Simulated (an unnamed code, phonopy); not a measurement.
# Calculated records

## Grüneisen parameters and expansion of KF (Carobbiite, Fm-3m)

Symmetry: Fm-3m, No. 225, cubic system. Conventional cell: a = 5.162 Å, b = 5.162 Å, c = 5.162 Å, α = 90.00°, β = 90.00°, γ = 90.00°. Nearest to K lie 6 F at 2.58 Å. Nearest to F lie 6 K at 2.58 Å. Farther neighbours and most contacts between anions are not listed.

```xyz
2
Lattice="0.0000 2.5811 2.5811 2.5811 0.0000 2.5811 2.5811 2.5811 0.0000" Properties=species:S:1:pos:R:3 pbc="T T T"
K     0.0000    0.0000    0.0000
F     2.5811    2.5811    2.5811
```

| Item | Value |
| --- | --- |
| method | DFT LDA, scalar-relativistic, plane waves, PAW |
| program | unnamed code and phonopy 4.10.0 |
| settings of one run | cutoff 420 eV, 8×8×8 k-mesh, fixed occupations, 4×4×4 q-mesh |
| cost | 15 runs, 4.8 min in all on 4 threads of Arm Neoverse V1, shared host (the runs of this entry) |
| volume expansion coefficient at 300 K | 93.77 1e-6/K |
| isothermal bulk modulus at 300 K | 37.08 GPa |
| C_P at 300 K | 24.56 J/mol-atom/K |
| Grüneisen parameter at 300 K | 1.578 |
| mean mode Grüneisen parameter at 300 K | 1.48 |

Near room temperature KF (Carobbiite) expands by 93.8 × 10⁻⁶/K in volume by LDA, with C_P = 24.6 J/(mol K) per mole of atoms and B_T = 37.1 GPa. The table stops at 375 K because beyond it the fitted volume comes within 1 % of the largest computed cell, where the fit loses its support.

[Logs are printed without paths, hosts, clocks, repeated set-up lines and the standing remarks that a program may print on its own settings, such as how far it seeks lower states.]

[Hosts, paths, dates, database ids (printed as entryN), source tags and the programs' standing remarks are cut or masked in the printed files.]

[A step with changed settings may run another functional than the one named; its input shows which.]
